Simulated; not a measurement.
# Bands by layer and vacuum level of monolayer HfNCl, part 4 of 4

How far below the vacuum do the levels of monolayer HfNCl lie, and where along the normal do they sit? Spin–orbit coupling is left out of the bands unless a step names it.

DFT, PBEsol, plane-wave PAW, default files, scalar-relativistic.

So far, gap on the k-mesh (eV): step 2 (relaxation) 2.34; step 4 (field of 0.05 V/Å) 2.34; step 5 (field of 0.1 V/Å) 2.34; step 6 (field of 0.2 V/Å) 2.34; step 7 (field of 0.3 V/Å) 2.33.

## 8. Field of 0.4 V/Å

A field of 0.4 V/Å is put across the sheet, as a gate would, with the atoms held; the dipole correction keeps the images out.

input.yaml

```yaml
crystal:
  lattice:
    - [3.5645868965, -3.0e-10, 0.0]
    - [-1.782293448, 3.0870228065, 0.0]
    - [0.0, 0.0, 21.2052067751]
  atoms:
    - { symbol: Cl, position: [0.3333333333, 0.6666666667, 0.6446579542] }
    - { symbol: Hf, position: [0.6666666667, 0.3333333333, 0.5607575881] }
    - { symbol: "N", position: [0.0, 0.0, 0.5401408219] }
    - { symbol: "N", position: [0.6666666667, 0.3333333333, 0.4598591781] }
    - { symbol: Hf, position: [0.0, 0.0, 0.4392424119] }
    - { symbol: Cl, position: [0.3333333333, 0.6666666667, 0.3553420458] }
kpoints:
  mp_grid: { grid: [12, 12, 1] }
  band_path:
    path:
      - [0.3333333333333, 0.3333333333333, 0.0]
      - [0.0, 0.0, 0.0]
      - [0.5, 0.0, 0.0]
      - [0.3333333333333, 0.3333333333333, 0.0]
    npoints: 16
scf:
  occupations: { method: fermi_dirac, width: 0.02 }
  n_extra_bands: 8
hamiltonian:
  xc: pbesol
  pseudopotentials: { kind: paw }
output:
  forces: true
  write_potential: true
  volumetric_format: []
  fatbands: true
efield:
  axis: 3
  dipole_correction: true
  amplitude: 0.4
```

Launch:

```
$ dft run input.yaml --threads 4 --pin off --max-ram 11264MiB --backend cpu --events-out ev --progress --plain --runs-dir out
```

Numbers of over 12 decimals in the logs are rounded to 6 here.

Log:

```text
[...]
Crystal: 6 atoms, lattice volume = 233.341 Å³
Basis set: ecut = 420 eV, 4493 PW (Γ), exchange–correlation on 48×48×288 points (8 copies of the dense FFT grid, shifted against one another)
Bands: 46, of which v1, the nominal top of the filled ones, is band 38 counted from 1 (37 counted from 0)
Symmetry: 6 space group operations
k-points: 19 of 144 (time reversal used)
[...]
SCF iter   1: F=—  HF=-34093.010684 eV  |F-HF|=—  |Δ(HF+E_count)|=         —  Δρ=8.89e-2  dr2=2.63e1  ethr=3.10e-3  p=0.208 e·Å  D=1.62e-1 V/Å  ΔV_dip=-3.43 eV  dr2_dipole=1.11e-2  V_vac-E_F(+/−)=9.75/5.81 eV  ⟨swp⟩=7.1  Hψ=3585  notcnv=0
[...]
SCF iter  12: F=-34086.143579 eV  HF=-34086.143579 eV  |F-HF|=1.62e-9  |Δ(HF+E_count)|=   2.62e-8  Δρ=1.38e-6  dr2=2.99e-9  ethr=1.32e-10  p=0.170 e·Å  D=1.32e-1 V/Å  ΔV_dip=-2.79 eV  dr2_dipole=3.89e-12  V_vac-E_F(+/−)=7.64/3.08 eV  ⟨swp⟩=10.5  Hψ=6848  notcnv=0
SCF 1 converged in 12 iterations: F = -34086.143579 eV  dr2 = 2.99e-9
[...]
WARN: The input density's exchange-correlation potential varies sharply where the density is thin. Do not read a vacuum level from v_tot or v_xc, or from such a field of the output density. On a cell that repeats whose density bears no net charge and no dipole along the vacuum's axis use v_es (v_loc + v_h of the components); under efield.dipole_correction with no amplitude use v_es + v_field, which holds any external [...]
SCF converged after 12 iterations
Free energy (F): -34086.143579 eV
[...]
Internal energy: -34086.143579 eV  (E = F + TS)
E sigma→0 (E₀):  -34086.143579 eV
Fermi energy:    2.011830 eV
Dipole field:    D = 0.131644 V/Å  (p = 0.169758 e·Å, saw-weighted, corrected)
Work function:   not extracted (applied field tilts the vacuum); planar V_es + V_field profile in the machine report
[...]
--- Forces (eV/Å), atoms counted from 1 ---
  atom   1  Cl     0.00000000     0.00000000    -0.02064013
  atom   2  Hf     0.00000000     0.00000000     0.28801113
  atom   3  N      0.00000000     0.00000000    -0.14198739
  atom   4  N      0.00000000     0.00000000    -0.16951521
  atom   5  Hf    -0.00000000    -0.00000000     0.20469346
  atom   6  Cl    -0.00000000    -0.00000000    -0.16056040
  max |Σ_I F_I| component: 1.47e-6 eV/Å
--- Band table (eV; the first three rows and the last of 19) ---
  k-point 0: bands = [... 34 lower, -0.5950, -0.2879, -0.2879, 0.8340, 4.2897, 4.2897, 4.7036, 5.4952, ... 4 higher]
  k-point 1: bands = [... 34 lower, -0.6772, -0.5124, -0.3212, 0.8326, 4.3505, 4.3615, 4.7631, 5.5614, ... 4 higher]
  k-point 2: bands = [... 34 lower, -0.8750, -0.7691, -0.3994, 0.7093, 4.4815, 4.5005, 5.0472, 5.7321, ... 4 higher]
  k-point 18: bands = [... 34 lower, -1.3084, -0.5006, -0.4082, 0.7402, 3.1652, 4.4385, 6.2156, 6.3347, ... 4 higher]
```

Wall time 18 s (4 threads of Arm Neoverse V2, shared host); peak memory 0.68 GiB; 70 s of CPU time.

This step gave:

```
free energy                         : -34086.1436 eV
Fermi energy                        : 2.012 eV
gap on the k-mesh                   : 2.331 eV
gap on the path                     : 2.326 eV
least direct gap on the path        : 2.425 eV
valence top on path                 : 0.0049 eV
dipole of the cell along the normal : 0.17 e*A
```

Electronic bands along the path, in eV, zero at the valence-band maximum; v1 is the highest filled band, c1 the lowest empty one:

```
  point     v4     v3     v2     v1    c1    c2    c3
      K  -2.14  -1.33  -1.24  -0.09  2.33  3.60  5.38
halfway  -1.71  -1.44  -1.37  -0.40  3.66  4.23  4.77
      Γ  -1.43  -1.12  -1.12   0.00  3.46  3.46  3.87
halfway  -1.91  -1.53  -1.26  -0.34  3.84  3.85  4.56
      M  -2.10  -1.28  -0.62  -0.51  3.53  4.31  4.65
halfway  -1.88  -1.58  -0.74  -0.31  2.77  4.06  5.11
      K  -2.14  -1.33  -1.24  -0.09  2.33  3.60  5.38
```

Side by side:

```csv
quantity,this run,base run,difference
gap on the k-mesh (eV),2.3312,2.3363,-0.00506
```

For the gap on the k-mesh, step 4 gave 2.34 eV; this run, with field along the normal (V/Å) 0.4, gives 2.33 eV.

## 9. What came out

| Quantity | Value |
| --- | --- |
| ionisation potential | 6.68 eV |
| electron affinity (Kohn–Sham) | 4.34 eV |
| Hf 5d centre of the filled part above −10 eV, from the plotted curve, layer 3 | -3.04 eV |

In words: The valence top of monolayer HfNCl lies 6.68 eV below the vacuum and the lowest empty level 4.34 eV. The gap on the path is indirect, from a point between K and Γ to K. At 21.2 eV the valence spectrum has its highest listed peaks within 9.15 eV at 1.8 eV (Cl 3p) and 3.7 eV (Cl 3p). At 1486.7 eV the valence spectrum has its highest listed peak within 13 eV at 10.7 eV (Hf 4f). The shell named is the one with most of the intensity, cross sections included, not always the one with most states there. In the main run, from 1486.7 eV towards hard X-rays the Cl 3s share grows by 21 points, as its cross section falls more slowly with photon energy than those of the shells it gains on. With a field of 0.4 V/Å along the normal, the gap stays within 0.02 eV. The structure comes from a computed Materials Project entry, not from a measurement. The in-plane lattice is the parent's, not this functional's own, and band edges are sensitive to such strain. Semilocal functionals put filled localised shells such as Hf 4f too near the top of the filled states. Spin–orbit coupling is left out, which matters for the heavy atoms here. The affinity uses the Kohn–Sham gap, which is too small, so the true affinity is lower and the true ionisation potential usually higher.

[Logs are printed without paths, hosts, clocks, repeated set-up lines and the standing remarks that a program may print on its own settings, such as how far it seeks lower states.]

[Hosts, paths, dates, database ids (printed as entryN), source tags and the programs' standing remarks are cut or masked in the printed files.]

[Maps of the electrostatic potential energy from the program leave out the sawtooth potential of an applied field or a dipole correction, so their vacuum need not be flat; work functions include it.]
